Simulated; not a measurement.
# Charge state 0 of Cd_Al in Al2O3 (R-3c), part 2 of 2

One charge state (0) of a substitutional impurity in Al2O3 (R-3c), run in a cell of 80 host atoms with 1 Al taken out and 1 Cd put in.

Plane-wave PAW DFT, PBEsol; relaxation and single points of a defect supercell.

So far: The structure; Geometry, PBEsol.

### Step 2. Geometry, PBEsol (continued)

Level of this step: plane-wave PAW DFT, PBEsol; relaxation of all atoms of a defect supercell; PAW set soft_1.

Relaxation path:

| step | energy less that of the first step (eV) | largest force component (eV/Å) |
| --- | --- | --- |
| 1 | 0.0000 | 7.2915 |
| 2 | -3.9197 | 2.4258 |
| 3 | -5.1048 | 0.3257 |
| 4 | -5.1141 | 0.1016 |
| 5 | -5.1180 | 0.0137 |
| 6 | -5.1180 | 0.0137 |

The atoms that moved most (Å, from the sites as typed, ahead of the random displacement, the mean shift of all atoms taken out):

| atom | dx | dy | dz | length |
| --- | --- | --- | --- | --- |
| O26 | -0.120 | 0.231 | 0.043 | 0.264 |
| O49 | 0.260 | -0.011 | 0.043 | 0.263 |
| O20 | -0.139 | -0.219 | 0.043 | 0.263 |
| Cd2 | 0.000 | 0.000 | 0.176 | 0.176 |
| O18 | 0.092 | -0.049 | -0.110 | 0.151 |
| O47 | -0.003 | 0.103 | -0.109 | 0.150 |
| O25 | -0.088 | -0.055 | -0.109 | 0.150 |
| O79 | -0.007 | 0.056 | -0.009 | 0.057 |

The largest force component ends at 0.0137 eV/Å, within the tolerance of 0.02 eV/Å. The energy fell by 5.12 eV, counted from the randomly displaced start.

Neighbours of Cd2 at the end:

| atom | distance (Å) |
| --- | --- |
| O49 | 2.046 |
| O20 | 2.047 |
| O26 | 2.047 |
| O47 | 2.236 |
| O25 | 2.236 |
| O18 | 2.237 |
| Al1 | 2.812 |
| Al63 | 2.875 |
| Al53 | 2.875 |
| Al33 | 2.875 |

### Step 3. Single point on the relaxed structure

The relaxed structure is kept and the sampling changed to a 2×2×2 shifted mesh. This run also reports how far each state near the gap is spread, and the spin density at the nuclei.

The sampling is now a 2×2×2 shifted mesh.

q0_M1.point/input.yaml reads:

```yaml
crystal:
  checkpoint: "../q0_M1.relax.run"
  host: checkpoint
basis:
  ecutwfc: 420
  xc_grid: 2
hamiltonian:
  xc: pbesol
  pseudopotentials: { kind: paw, paw: { folder: soft_1 }, xc_functional: pbe }
kpoints:
  mp_grid: { grid: [2, 2, 2], shift: [0.5, 0.5, 0.5] }
magnetization:
  spin_polarized: true
  initial_magnetization: 1
  spin_locking: { lock_magnetization: hard }
scf:
  occupations: { method: fermi_dirac, width: 0.01 }
  max_iter: 100
output:
  forces: true
  eigenvalues: true
  charged_corrections:
    epsilon: [3.29, 3.29, 3.26]
    static_epsilon: [9.66, 9.66, 11.75]
    defect_position: [0.426023, 0.426023, 0.426023]
  eigenstates: { localisation: true }
  populations: true
  efg: {}
checkpoint:
  read: "../q0_M1.relax.run"
  write: "../q0_M1.point.run"
  compress: false
  write_wavefunctions: false
  write_every: 100000
```

Command:

```console
dft run input.yaml --threads 4 --pin off --max-ram 7536MiB --backend cpu --events-out ev --progress --plain --runs-dir out
```

Numbers of over 12 decimals in the logs are rounded to 6 here.

Log:

```text
[...]
crystal.checkpoint: the structure is that of <dir>, a `relax` run, at its step 6: its result, under pbesol at a charge of 0 e; 80 atoms read, 0 with a starting moment; crystal.structure_sha256 for this input is
Cd: output.efg is read without spin–orbit coupling, which moves field gradients at and beside such atoms by some per cent and up to a factor of two; PAW files take it under magnetization.noncollinear and magnetization.spin_orbit
[...]
Crystal: 80 atoms, lattice volume = 684.717 Å³
Basis set: ecut = 420 eV, 13355 PW (Γ), exchange–correlation on 144×144×144 points (8 copies of the dense FFT grid, shifted against one another)
Bands: 281, of which v1, the nominal top of the filled ones, is band 201 counted from 1 (200 counted from 0)
Symmetry: 1 space group operations
[...]
k-points: 4 of 8 (time reversal used)
[...]
Starting moments: Σ|m| = 1 μB on 80 of 80 sites; this step starts from the density that it was given
[...]
SCF iter  11: F=-51482.667224 eV  HF=-51482.667224 eV  |F-HF|=7.49e-10  |Δ(HF+E_count)|=  4.51e-10  Δρ=2.54e-7 (↑1.75e-7 ↓2.54e-7)  dr2=9.51e-10  dr2_m=3.11e-11  M=1.000 μB ∫|m|=1.088 μB  ethr=1.83e-12  ⟨swp⟩=2.0  Hψ=3881  notcnv=0
SCF 1 converged in 11 iterations: F = -51482.667224 eV  dr2 = 9.51e-10
[...]
SCF converged after 11 iterations
Stability checked in part: among states of this total moment the steps that led to this state did not find it unstable. No probe was made; neither looks for a lower state of another moment (fixed_total_moment; see scf.lower_state_search)
Magnetization: 1.0000 μB (201.0000 up, 200.0000 down)
Absolute magnetization: 1.0877 μB (∫|ρ↑−ρ↓|, with the PAW one-centre terms)
[...]
Per-site moments (μB) at R_I (Å): [(-0.000709741, 0.772353), (0.124883, 0.844164), (-4.5351991974877e-5, 0.767279), [... 77 left out ...]
Free energy (F): -51482.667224 eV
[...]
Internal energy: -51482.662825 eV  (E = F + TS)
E sigma→0 (E₀):  -51482.665025 eV
Entropy (-TS):   -0.004399 eV (-0.055 meV/atom)
Fermi energy:    8.440386 (↑ 11.135108, ↓ 8.440386) eV
[...]
--- Forces (eV/Å), atoms counted from 1 ---
  atom   1  Al    -0.00038123     0.00247387    -0.00564714
  atom   2  Cd    -0.00523972     0.00231744    -0.01980742
  [... 15 atoms left out ...]
  atom  18  O      0.01679104     0.00578981     0.02497661
  [... 1 atom left out ...]
  atom  20  O     -0.02322652    -0.00469070    -0.00800714
  [... 4 atoms left out ...]
  atom  25  O     -0.00577762    -0.01771567     0.02000809
  atom  26  O      0.00799877     0.01772248    -0.01868146
  [... 6 atoms left out ...]
  atom  33  Al     0.01812157     0.01488948    -0.00107974
  [... 13 atoms left out ...]
  atom  47  O     -0.01425529     0.01388963     0.02068894
  [... 1 atom left out ...]
  atom  49  O      0.01613436    -0.01530455    -0.01329908
  [... 3 atoms left out ...]
  atom  53  Al    -0.01691190     0.01669041     0.00092203
  [... 27 atoms left out ...]
  max |Σ_I F_I| component: 5.07e-6 eV/Å
--- PAW observables at the nuclei: V_zz in 10²¹ V/m², potentials from the cell's mean, atoms counted from 1 ---
  atom   1  Al V_zz =    +0.729031   η = 0.0035   by run symmetry: allowed
            electrostatic potential = -1231.834348 V   contact ρ = 10081.633277 e/Å³   contact ρ_s (e/Å³): all electrons -0.034304, valence -0.034785
  atom   2  Cd V_zz =    +6.108410   η = 0.0157   by run symmetry: allowed
[...]
atom  18  O  V_zz =    -3.132063   η = 0.5923   by run symmetry: allowed
[...]
atom  20  O  V_zz =    -3.885903   η = 0.6720   by run symmetry: allowed
[...]
atom  25  O  V_zz =    -3.140256   η = 0.5877   by run symmetry: allowed
[...]
atom  26  O  V_zz =    -3.858784   η = 0.6553   by run symmetry: allowed
[...]
atom  33  Al V_zz =    -0.541658   η = 0.5632   by run symmetry: allowed
[...]
atom  47  O  V_zz =    -3.149660   η = 0.5848   by run symmetry: allowed
[...]
atom  49  O  V_zz =    -3.891059   η = 0.6765   by run symmetry: allowed
[...]
atom  53  Al V_zz =    -0.540320   η = 0.5739   by run symmetry: allowed
[...]
--- Band table (eV; the first three rows and the last of 8) ---
[...]
[... further k-points left out ...]
--- Löwdin populations: 80 sites ---
  site symbol       q [e]    m [muB]
     0     Al      1.7942    -0.0044
     1     Cd     18.3078     0.0999
  [... 15 atoms left out ...]
    17      O      6.7864     0.1112
  [... 1 atom left out ...]
    19      O      6.8081     0.1191
  [... 4 atoms left out ...]
    24      O      6.7855     0.1133
    25      O      6.8090     0.1171
  [... 6 atoms left out ...]
    32     Al      1.7807    -0.0038
  [... 13 atoms left out ...]
    46      O      6.7856     0.1131
  [... 1 atom left out ...]
    48      O      6.8078     0.1197
  [... 3 atoms left out ...]
    52     Al      1.7807    -0.0037
  [... 27 atoms left out ...]
  spilling = 0.007769 (of n_electrons = 401.000000)
```

Wall time 2.8 min (4 threads of Arm Neoverse V1, shared host); peak memory 4.1 GiB.

The column dr2 measures how far the density is from self-consistency, as an energy; F and HF (Harris–Foulkes) agree once it is small.

Under PBEsol at a 2×2×2 shifted mesh the largest force component on this structure is 0.05 eV/Å.

States next to the filling edge at the first k-point, on the run's own zero (eigenstates.tsv). The participation number counts the atoms that a state is spread over, of 80; bands count from 0.

| spin | band | energy (eV) | occupation | participation | largest share on | share |
| --- | --- | --- | --- | --- | --- | --- |
| down | 194 | 7.551 | 1.00 | 42.9 | O70 | 0.05 |
| down | 195 | 7.638 | 1.00 | 43.6 | O9 | 0.04 |
| down | 196 | 7.642 | 1.00 | 26.6 | O18 | 0.09 |
| down | 197 | 7.770 | 1.00 | 39.6 | O47 | 0.05 |
| down | 198 | 7.772 | 1.00 | 46.0 | O18 | 0.05 |
| down | 199 | 8.431 | 0.72 | 12.1 | Cd2 | 0.14 |
| down | 200 | 8.488 | 0.01 | 12.7 | Cd2 | 0.13 |
| down | 201 | 14.048 | 0.00 | 64.6 | Cd2 | 0.06 |
| down | 202 | 15.409 | 0.00 | 31.0 | Cd2 | 0.13 |
| down | 203 | 16.008 | 0.00 | 29.8 | Cd2 | 0.14 |
| down | 204 | 16.688 | 0.00 | 64.6 | O36 | 0.02 |
| up | 195 | 7.562 | 1.00 | 39.7 | O47 | 0.05 |
| up | 196 | 7.588 | 1.00 | 45.5 | O18 | 0.03 |
| up | 197 | 7.715 | 1.00 | 45.5 | O59 | 0.04 |
| up | 198 | 7.729 | 1.00 | 48.9 | O27 | 0.03 |
| up | 199 | 8.187 | 1.00 | 13.4 | Cd2 | 0.13 |
| up | 200 | 8.248 | 1.00 | 14.0 | Cd2 | 0.12 |
| up | 201 | 14.021 | 0.00 | 60.9 | Cd2 | 0.06 |
| up | 202 | 15.359 | 0.00 | 27.2 | Cd2 | 0.15 |
| up | 203 | 15.967 | 0.00 | 33.9 | Cd2 | 0.13 |
| up | 204 | 16.676 | 0.00 | 64.3 | O36 | 0.02 |
| up | 205 | 16.812 | 0.00 | 57.2 | O50 | 0.04 |

Löwdin populations of the atoms near the centre, and their excess over far atoms of the same element, which can also hold differences between inequivalent host sites (the log counts sites from 0):

| atom | distance from the centre (Å) | electrons | excess |
| --- | --- | --- | --- |
| Cd2 | 0.17 | 18.308 | - |
| O20 | 2.11 | 6.808 | 0.035 |
| O25 | 2.11 | 6.785 | 0.012 |
| O18 | 2.11 | 6.786 | 0.013 |
| O49 | 2.11 | 6.808 | 0.035 |
| O26 | 2.12 | 6.809 | 0.036 |
| O47 | 2.12 | 6.786 | 0.012 |
| Al1 | 2.64 | 1.794 | 0.050 |

The largest moments in the atoms' spheres: Cd2 0.12, O49 0.10, O20 0.10, O26 0.09, O25 0.09, O47 0.09 μB.

Contact couplings A = (2/3) μ0 ge μB gN μN ρs / (2S h), for each element's most abundant magnetic isotope:

| atom | isotope | distance from the centre (Å) | contact spin density (e/Å³) | A (MHz) |
| --- | --- | --- | --- | --- |
| Cd2 | 111Cd | 0.17 | -1.74 | 246.1 |
| O25 | 17O | 2.11 | 0.101 | -9.0 |
| O47 | 17O | 2.12 | 0.100 | -9.0 |
| O18 | 17O | 2.11 | 0.0975 | -8.8 |
| Al71 | 27Al | 5.76 | -0.0344 | -5.9 |
| Al1 | 27Al | 2.64 | -0.0343 | -5.9 |
| Al33 | 27Al | 2.84 | -0.0343 | -5.9 |
| Al53 | 27Al | 2.84 | -0.0340 | -5.9 |
| Al63 | 27Al | 2.84 | -0.0340 | -5.9 |
| O49 | 17O | 2.11 | 0.0651 | -5.8 |

From the caveats of place-levels on the PBEsol run of this state at a 2×2×2 shifted mesh, each cut to its opening words:

- charge 0 (1 μB): its alignment with the host at atomic sites is doubtful: the mean over the far sites moves by -0.0558 eV from their farther parts to their nearer, more than [...]
- charge 0 (1 μB): its displacements don't fall off away from the defect: farther atoms stand 0.011 Å off the host's places

### Step 4. Results

```
charge                                                                 : 0
total moment                                                           : 1.00 μB, locked in the input
energy gained in the first finished relaxation of this state as set up : 5.12 eV, from the randomly displaced start
largest displacement from the ideal sites                              : 0.26 Å
neighbours of Cd2                                                      : O 2.05, O 2.05, O 2.05, O 2.24, O 2.24, O 2.24 Å
move of Cd2 off its site                                               : 0.18 Å
states at the filling edge                                             : filled in part
largest moment in an atom's sphere                                     : 0.12 μB on Cd2
```

**Reading.** At charge 0 the cell relaxes by 5.12 eV from its start (a figure that depends in part on that start) in its first finished relaxation; after the last one (PBEsol) atoms stand up to 0.26 Å from the ideal sites. place-levels (PBEsol) holds charge 0 at 1 μB, and puts (+1/0) at 0.34 eV and (0/−1) at 0.95 eV above the valence top, with a gap of 6.04 eV. The energy fell by 5.118 eV from the randomly displaced start; against the sites as typed, O26 ends farthest off, by 0.26 Å, once the mean shift is taken out. Under PBEsol at a 2×2×2 shifted mesh, some levels at the filling edge are filled in part, under a smearing of 0.01 eV. Keep in mind: PBEsol makes the gap too small and tends to spread out bound carriers; spin–orbit coupling, which can matter with heavy atoms, is left out.

[Logs are printed without paths, hosts, clocks, repeated set-up lines and the standing remarks that a program may print on its own settings, such as how far it seeks lower states.]

[Hosts, paths, dates, database ids (printed as entryN), source tags and the programs' standing remarks are cut or masked in the printed files.]

[A defect's name tells the site on which it was built; relaxed atoms can leave that site.]

[For some hosts the program warned that the k-mesh of the response run may be too coarse for force constants and the static dielectric constant; such warnings are not shown here.]
